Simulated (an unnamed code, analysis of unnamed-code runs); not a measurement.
# SrAl2S4 (Cccm):V_S (site 2), energy along the line between two charge states (+1/0)

How strongly does a change of charge at V_S (site 2) couple to the lattice of SrAl2S4 (Cccm)? We take a cell of 56 host atoms with 1 S taken out, with the states relaxed beforehand.

Calculated with the unnamed code; plane-wave PAW DFT, PBEsol; two charge states of a defect supercell on the line between their minima, with what follows for optical transitions and capture.

## (1) Set-up

The cell holds 55 atoms: 8 Sr, 16 Al and 31 S. Cell: a = 14.695 Å, b = 11.978 Å, c = 11.937 Å, α = 75.8°, β = 52.2°, γ = 52.0°. It derives from SrAl2S4 (space group Cccm). Nearest the centre at fractional (0.417, 0.417, 0.833): Al14 at 2.10 Å, Al12 at 2.11 Å, Sr6 at 3.17 Å, Sr8 at 3.19 Å, S49 at 3.41 Å, S52 at 3.42 Å, S48 at 3.55 Å, S30 at 3.66 Å.

The host's dielectric constants go in as inputs: (5.15, 4.65, 4.64) for the electrons alone, (9.32, 8.46, 7.92) with the ions, from a response run on this crystal (DFPT, PBEsol) at that run's own cell.

The cell's shortest repeat is 11.8 Å.

Found beforehand by place-levels on the two relaxed states: the level (+1/0) lies 1.00 eV above the valence top of a gap of 3.80 eV (PBEsol).

## (2) Charge 0 at its own minimum

This point is the zero of the line: the relaxed structure of the state that holds the electron.

File cc1.q0.l0/input.yaml:

```yaml
crystal:
  lattice:
    - [0.0, 10.36681709, 10.41477452]
    - [5.91708563, 0.0, 10.41477452]
    - [5.91708563, 10.36681709, 0.0]
  atoms:
    - { symbol: Sr, position: [0.37598524611, 0.87254086648, 0.12330658898] }
    - { symbol: Sr, position: [0.37825653366, 0.87096636494, 0.62561715743] }
    - { symbol: Sr, position: [0.87445758445, 0.37407511945, 0.12786913645] }
    - { symbol: Sr, position: [0.87295328923, 0.37626692915, 0.62479271646] }
    - { symbol: Sr, position: [0.12758699943, 0.62367516853, 0.37314921924] }
    - { symbol: Sr, position: [0.11869831895, 0.63115362456, 0.87800692444] }
    - { symbol: Sr, position: [0.62567522429, 0.12557551379, 0.37519443399] }
    - { symbol: Sr, position: [0.63323841566, 0.11656957889, 0.87173868855] }
    - { symbol: Al, position: [0.12257628367, 0.87530642473, 0.11765459248] }
    - { symbol: Al, position: [0.12036191712, 0.87989233913, 0.61922277575] }
    - { symbol: Al, position: [0.61808269805, 0.38084088134, 0.12010417379] }
    - { symbol: Al, position: [0.60223102361, 0.39122172015, 0.63728920302] }
    - { symbol: Al, position: [0.38264672414, 0.61627632719, 0.38061563929] }
    - { symbol: Al, position: [0.39327169359, 0.60013321377, 0.86882076032] }
    - { symbol: Al, position: [0.87730045226, 0.12054494436, 0.38405256641] }
    - { symbol: Al, position: [0.8817514187, 0.11853186463, 0.88016750786] }
    - { symbol: Al, position: [0.37025817892, 0.12883873952, 0.36917036273] }
    - { symbol: Al, position: [0.37199390659, 0.13063439213, 0.86740928496] }
    - { symbol: Al, position: [0.87216737677, 0.62975239979, 0.36710196055] }
    - { symbol: Al, position: [0.87049815721, 0.62768662602, 0.86927487208] }
    - { symbol: Al, position: [0.13267112364, 0.36996169199, 0.12952055384] }
    - { symbol: Al, position: [0.13078597391, 0.36830193677, 0.63146809637] }
    - { symbol: Al, position: [0.62964759844, 0.86852966751, 0.13224232826] }
    - { symbol: Al, position: [0.63176781657, 0.87012699979, 0.63059426806] }
    - { symbol: S, position: [0.3283948117, 0.66818507609, 0.08478180409] }
    - { symbol: S, position: [0.32391490017, 0.67301518843, 0.59269510806] }
    - { symbol: S, position: [0.82346634342, 0.17691615317, 0.09153863096] }
    - { symbol: S, position: [0.81603009369, 0.18076294123, 0.59701424778] }
    - { symbol: S, position: [0.17869260213, 0.82165846704, 0.40775255175] }
    - { symbol: S, position: [0.18287370341, 0.81400417638, 0.90570678182] }
    - { symbol: S, position: [0.6702164003, 0.32639353033, 0.41819864338] }
    - { symbol: S, position: [0.67484169708, 0.32205745967, 0.91002713846] }
    - { symbol: S, position: [0.34492849291, 0.16076881714, 0.07048114243] }
    - { symbol: S, position: [0.34200130023, 0.15746402775, 0.57364607259] }
    - { symbol: S, position: [0.84068925503, 0.65782098133, 0.07474812014] }
    - { symbol: S, position: [0.84336896811, 0.65915210676, 0.57166247523] }
    - { symbol: S, position: [0.15943347213, 0.34004418267, 0.42661052009] }
    - { symbol: S, position: [0.16279067975, 0.34289952521, 0.92339590897] }
    - { symbol: S, position: [0.66115539291, 0.84131761076, 0.42543920301] }
    - { symbol: S, position: [0.65978821773, 0.83870988369, 0.92643581671] }
    - { symbol: S, position: [0.4169769808, 0.91652204141, 0.33306052703] }
    - { symbol: S, position: [0.41792511196, 0.91951724925, 0.8325778917] }
    - { symbol: S, position: [0.92157239507, 0.41589792894, 0.32958723715] }
    - { symbol: S, position: [0.918449905, 0.41503969281, 0.83314484758] }
    - { symbol: S, position: [0.08173691708, 0.07975608233, 0.16905354307] }
    - { symbol: S, position: [0.08313635693, 0.08123247339, 0.66763147124] }
    - { symbol: S, position: [0.58307964834, 0.58126327452, 0.16765753789] }
    - { symbol: S, position: [0.58895046131, 0.58687940051, 0.66189490777] }
    - { symbol: S, position: [0.08617271187, 0.58232664759, 0.16416499811] }
    - { symbol: S, position: [0.0824915214, 0.5814388797, 0.66834010924] }
    - { symbol: S, position: [0.58338883786, 0.08052932346, 0.16743283743] }
    - { symbol: S, position: [0.58439072101, 0.08410865691, 0.66691062] }
    - { symbol: S, position: [0.41777621852, 0.41593080343, 0.33298191473] }
    - { symbol: S, position: [0.91851040863, 0.9165110137, 0.33223644141] }
    - { symbol: S, position: [0.91835468339, 0.91643447331, 0.83248594334] }
  host:
    repeats: [1, 1, 1]
    atoms:
      - { symbol: Sr, position: [0.375, 0.875, 0.125] }
      - { symbol: Sr, position: [0.375, 0.875, 0.625] }
      # ... 54 more atoms of the perfect host
basis:
  ecutwfc: 700
  xc_grid: 2
hamiltonian:
  xc: pbesol
kpoints:
  mp_grid: { grid: [1, 1, 1] }
scf:
  occupations: { method: fermi_dirac, width: 0.01 }
  max_iter: 100
output:
  forces: true
  charged_corrections:
    epsilon: [5.15, 4.65, 4.64]
    static_epsilon: [9.32, 8.46, 7.92]
    defect_position: [0.417431, 0.417431, 0.832569]
  eigenvalues: true
checkpoint:
  read: "../q0.relax_smeared.run"
  write: "../cc1.q0.l0.run"
  compress: false
  write_wavefunctions: false
  write_every: 100000
```

Command:

```sh
$ dft run input.yaml --threads 4 --pin off --max-ram 7536MiB --backend cpu --events-out ev --progress --plain --runs-dir out
```

Numbers of over 12 decimals in the logs are rounded to 6 here.

The log of the run:

```text
[... repeated set-up lines and file paths are left out, and long positions are rounded to six places ...]
Engine: dft, x86_64-unknown-linux-gnu
Pseudopotentials: kind: paw
Pseudopotential: Sr, paw, valence charge 10, recommended cutoff 420 eV (normal), Sr.paw
Pseudopotential: Al, paw, valence charge 3, recommended cutoff 420 eV (normal), Al.paw
Pseudopotential: S, paw, valence charge 6, recommended cutoff 420 eV (normal), S.paw
Functional definition: PBEsol
  exchange = pbesol_x
  correlation = pbesol_c
Crystal: 55 atoms, lattice volume = 1277.713 Å³
Basis set: ecut = 700 eV, 53781 PW (Γ), exchange–correlation on 256×216×216 points (8 copies of the dense FFT grid, shifted against one another)
Bands: 212, of which v1, the nominal top of the filled ones, is band 157 counted from 1 (156 counted from 0)
Symmetry: 1 space group operations
Space group: P1 (ITA 1), of the structure as read, at distance tolerance 1.1e-4 Å
k-points: 1
Non-local potential: Sr, projectors of the file, l = 0: 3, l = 1: 2, l = 2: 2
Non-local potential: Al, projectors of the file, l = 0: 2, l = 1: 2, l = 2: 1
Non-local potential: S, projectors of the file, l = 0: 2, l = 1: 2, l = 2: 2
PAW form: soft (Blöchl's): semilocal exchange-correlation on the pseudo side does not see the compensation charge
PAW frozen core: Sr, regenerated for the run's functional, and the local potential with it (the file was generated under x = pbe(κ = 0.804, μ = 0.219515), c = pbe(β = 0.066725))
PAW frozen core: Al, regenerated for the run's functional, and the local potential with it (the file was generated under x = pbe(κ = 0.804, μ = 0.219515), c = pbe(β = 0.066725))
PAW frozen core: S, regenerated for the run's functional, and the local potential with it (the file was generated under x = pbe(κ = 0.804, μ = 0.219515), c = pbe(β = 0.066725))
PAW one-centre angular grid: Sr, 110 points (default); XC on 64 Gauss nodes
PAW one-centre angular grid: Al, 110 points (default); XC on 64 Gauss nodes
PAW one-centre angular grid: S, 110 points (default); XC on 64 Gauss nodes
Initial density: read from a saved state, or passed on in memory by an earlier SCF of this step, an earlier step, the calling program or the single point that the run made first
Initial wavefunctions: those read from a saved state, or passed on in memory by an earlier step or the calling program
Functional: x = pbesol(κ = 0.804, μ = 0.123457), c = pbesol(β = 0.046)
SCF iter   1: F=—  HF=-63841.197078 eV  |F-HF|=—  |Δ(HF+E_count)|=         —  Δρ=1.70e-6  dr2=5.09e-8  ethr=5.13e-11  ⟨swp⟩=4.0  Hψ=522  notcnv=0
preconditioner: auto → Resta (q_TF=auto, 2.159 Å⁻¹)  ε∞=3.5  [insulator: Δε(μ)=2.748 eV  Ē_g=11.323 eV  σ=0.010 eV  W_gap=1.00  n_scr=192 (ndim 8)  ℏωp=17.9 eV  f_vac=0.037  D(μ)=0.00/eV (n_scr^D=0)  ε∞_Penn≈3.5]
SCF iter   2: F=-63841.197078 eV  HF=-63841.197078 eV  |F-HF|=3.24e-8  |Δ(HF+E_count)|=   3.02e-8  Δρ=9.72e-7  dr2=1.80e-8  ethr=1.62e-11  ⟨swp⟩=4.0  Hψ=523  notcnv=0
SCF 1 converged in 2 iterations: F = -63841.197078 eV  dr2 = 1.80e-8
  greatest PAW one-centre occupation: 0.986 electrons in one spin orbital (limit 2), on the Sr atom at site 7 (counted from 0), in its partial waves of l = 0
SCF converged after 2 iterations
Free energy (F): -63841.197078 eV
Harris-Foulkes:  -63841.197078 eV  (|F-HF|=3.24e-8)
Internal energy: -63841.197078 eV  (E = F + TS)
E sigma→0 (E₀):  -63841.197078 eV
Fermi energy:    6.582120 eV
--- Per-component energies (eV) ---
  E_band       = -1020.878039
  E_kinetic    = 5670.419756
  E_local      = -10426.783867  (includes V_loc(G=0)·N_el)
  E_nonlocal   = 2673.247490
  E_hartree    = 3050.086625
  E_xc         = -5001.818210
  E_vxc        = -4491.067352  (∫ρ·V_xc dr)
  E_paw        = -46542.845662  (= ΣΔE_a)
  E_vpaw       = -546.867401  (= ΣTr[D̂ρ^β])
  E_aug_tail   = 0.000007  (compensation charges beyond the density's cutoff)
  E_ewald      = -13266.804649
  E_core_change = 3.301432  (= ΣΔE_core)
  E_smearing   = -0.000000  (= −TS)
  E_closure    = -0.000000  (closes the sum)
  Σ components = -63841.197078   (vs F -63841.197078, Δ=0.00e0)
--- Forces (eV/Å), atoms counted from 1 ---
  atom   1  Sr     0.00174673    -0.00060063     0.00206482
  atom   2  Sr    -0.00009928     0.00048245    -0.00204559
  [... 3 atoms left out ...]
  atom   6  Sr     0.00260427    -0.00128775    -0.00132566
  [... 1 atom left out ...]
  atom   8  Sr    -0.00046683    -0.00044064    -0.00101692
  [... 3 atoms left out ...]
  atom  12  Al     0.00241241    -0.00100303    -0.00169963
  [... 1 atom left out ...]
  atom  14  Al    -0.00012355     0.00277623    -0.00033845
  [... 6 atoms left out ...]
  atom  21  Al    -0.00020899     0.00032567    -0.00321281
  [... 6 atoms left out ...]
  atom  28  S      0.00020952    -0.00102875     0.00140973
  [... 1 atom left out ...]
  atom  30  S      0.00147131    -0.00008032    -0.00080144
  [... 17 atoms left out ...]
  atom  48  S     -0.00002871    -0.00131447     0.00528711
  atom  49  S      0.00079054    -0.00111110     0.00125586
  [... 2 atoms left out ...]
  atom  52  S      0.00047438     0.00051303     0.00014576
  [... 3 atoms left out ...]
  max |Σ_I F_I| component: 3.73e-5 eV/Å
--- Band table (eV) ---
  k-point 0: bands = ["-29.3317", "-29.3312", "-29.2651", "-29.2646", [... 204 left out ...] "10.4550", "10.4654", "10.4988", "10.5028"]
```

Wall time 3.1 s (4 threads of AMD EPYC 9R45, shared host); peak memory 2.5 GiB; 11 s of CPU time.

## (3) The two energy curves

The two minima differ in many coordinates; the straight line between them reduces these to one, along which both energy curves can be drawn. Points beyond both ends test how harmonic the wells are.

Structures on the straight line R(λ) = R₀ + λ (R₁ − R₀), with the centre of mass held: λ = 0 is the minimum of charge 0, λ = 1 that of charge +1. Each run starts from a saved state.

One of them, charge +1, moment 1, at λ = -0.6:

The input cc1.qp1_M1.lm0.6/input.yaml repeats cc1.q0.l0/input.yaml but for the atoms, which stand at λ = -0.6, and these sections:

```yaml
total_charge: 1
magnetization:
  spin_polarized: true
  initial_magnetization: 1
  spin_locking: { lock_magnetization: hard }
output:
  forces: true
  charged_corrections:
    epsilon: [5.15, 4.65, 4.64]
    static_epsilon: [9.32, 8.46, 7.92]
    defect_position: [0.417431, 0.417431, 0.832569]
checkpoint:
  read: "../qp1_M1.relax_smeared.run"
  write: "../cc1.qp1_M1.lm0.6.run"
  compress: false
  write_wavefunctions: false
  write_every: 100000
```

The log of the run:

```text
[...]
Warning: checkpoint.read: the run can stay near the saved state's solution: 55 site(s) moved relative to the saved geometry (max |Δs| = 4.088e-2 fractional); [...]
[...]
Crystal: 55 atoms, lattice volume = 1277.713 Å³
Basis set: ecut = 700 eV, 53781 PW (Γ), exchange–correlation on 256×216×216 points (8 copies of the dense FFT grid, shifted against one another)
[...]
E_corr1          = +0.397175  (monopole, q²α_M/2ε̄L, of the cell on which ε is isotropic)
  F Makov-Payne    = n/a  (the rows are of the electrons' constant alone; dft place-levels tells what screens the charge)
  no potential alignment in this run, which stands beside a crystal: run the host's input off dft write-host-input, and read the two finished runs by dft place-levels (neither reads a slab, a wire or a sheet, whose cell leaves a vacuum)
--- Band table (eV) ---
[...]
[key lines of the parts left out:]
SCF converged after 14 iterations
Magnetization: 1.0000 μB (157.0000 up, 156.0000 down)
Free energy (F): -63845.293242 eV
Fermi energy:    4.339232 (↑ 5.835021, ↓ 4.338462) eV
```

Wall time 16 s (4 threads); peak memory 4 GiB.

One of them, charge 0, at λ = -0.6:

The input cc1.q0.lm0.6/input.yaml has the atoms of cc1.qp1_M1.lm0.6/input.yaml; these sections differ:

```yaml
checkpoint:
  read: "../q0.relax_smeared.run"
  write: "../cc1.q0.lm0.6.run"
  compress: false
  write_wavefunctions: false
  write_every: 100000
```

Left out against it: total_charge and magnetization.

The log of the run:

```text
[...]
Crystal: 55 atoms, lattice volume = 1277.713 Å³
Basis set: ecut = 700 eV, 53781 PW (Γ), exchange–correlation on 256×216×216 points (8 copies of the dense FFT grid, shifted against one another)
Bands: 212, of which v1, the nominal top of the filled ones, is band 157 counted from 1 (156 counted from 0)
Symmetry: 1 space group operations
[...]
k-points: 1
[...]
[... 6 atoms left out ...]
  atom  28  S      0.29532395    -0.08250087    -0.12911441
  [... 1 atom left out ...]
  atom  30  S     -0.29353511     0.08101681    -0.13310239
  [... 17 atoms left out ...]
  atom  48  S     -0.00014126    -0.00222418    -0.87348407
  atom  49  S     -0.06477270    -0.00918190     0.07156435
  [... 2 atoms left out ...]
  atom  52  S      0.06673461     0.00804581     0.06958800
  [... 3 atoms left out ...]
  max |Σ_I F_I| component: 2.45e-5 eV/Å
--- Band table (eV) ---
[...]
[key lines of the parts left out:]
SCF converged after 8 iterations
Free energy (F): -63840.885148 eV
Fermi energy:    6.101592 eV
```

Run time: 7.1 s. Hardware: 4 threads; peak memory 2.5 GiB.

Energies over each state's lowest point (eV):

```
   λ  Q (amu½ Å)  charge +1, moment 1  charge 0
-0.6      -1.707             1.3993 *    0.3119
-0.3      -0.853               0.9572    0.0736
   0       0.000               0.5677    0.0000
0.33       0.939               0.2485    0.0796
0.67       1.906               0.0581    0.3080
   1       2.844               0.0000    0.6446
 1.3       3.698               0.0439    1.0277
 1.6       4.551               0.1679    1.4654
```

A star marks a point that may lie on another electronic state: levels at the Fermi energy are partly filled, the spin density has changed much against the state's minimum, or the energy drops under the curve of the other points.

The 16 points took 2.5 min together, 7.7 s each at the median.

On a common scale the upper curve is charge +1 with an electron at the conduction bottom, so its minimum is set 2.80 eV (gap less level) over that of charge 0.

## (4) The curves put together

Each curve is fitted by a parabola E = ½ Ω² Q² through its own minimum; ħΩ is the phonon energy of the one effective mode and S = relaxation energy / ħΩ its Huang–Rhys factor.

Starred points are left out of the fits.

ΔQ = 2.844 amu½ Å, ΔR = 0.461 Å, so the mode's mass is 38.0 amu. Point groups read at 0.1 Å tolerance: 2 (lower state), 2 (upper state).

| state | ħΩ (meV) | relaxation energy (eV) | S | largest miss of the parabola (meV) |
| --- | --- | --- | --- | --- |
| charge +1, moment 1 | 24.1 | 0.568 | 23.54 | 34.7 |
| charge 0 | 24.8 | 0.645 | 26.01 | 97.9 |

The fit is rough: for the upper state it misses by up to 35 meV, the two points next to the minimum give ħΩ = 23 meV, and relaxation energy and ΔQ alone give 24 meV; for the lower state it misses by up to 98 meV, the two points next to the minimum give ħΩ = 28 meV, and relaxation energy and ΔQ alone give 26 meV.

Move from the lower to the upper state's minimum by atom:

| atom | x (Å) | y (Å) | z (Å) | size |
| --- | --- | --- | --- | --- |
| Al14 | 0.174 | 0.019 | 0.217 | 0.279 |
| Al12 | -0.173 | -0.019 | 0.216 | 0.277 |
| Sr2 | 0.031 | -0.077 | 0.040 | 0.092 |
| Sr4 | -0.031 | 0.077 | 0.040 | 0.092 |
| Sr6 | 0.043 | -0.045 | -0.052 | 0.081 |
| Sr8 | -0.042 | 0.044 | -0.051 | 0.079 |
| S25 | 0.047 | 0.035 | 0.022 | 0.063 |
| S31 | -0.047 | -0.035 | 0.021 | 0.062 |
| Sr3 | -0.037 | -0.022 | 0.017 | 0.046 |
| Sr1 | 0.037 | 0.022 | 0.017 | 0.046 |
| Sr5 | 0.022 | 0.021 | -0.029 | 0.042 |
| Sr7 | -0.021 | -0.021 | -0.028 | 0.041 |

(Continued in part 2 of 2.)

[Logs are printed without paths, hosts, clocks, repeated set-up lines and the standing remarks that a program may print on its own settings, such as how far it seeks lower states.]

[Hosts, paths, dates, database ids (printed as entryN), source tags and the programs' standing remarks are cut or masked in the printed files.]

[For some hosts the program warned that the k-mesh of the response run may be too coarse for force constants and the static dielectric constant; such warnings are not shown here.]
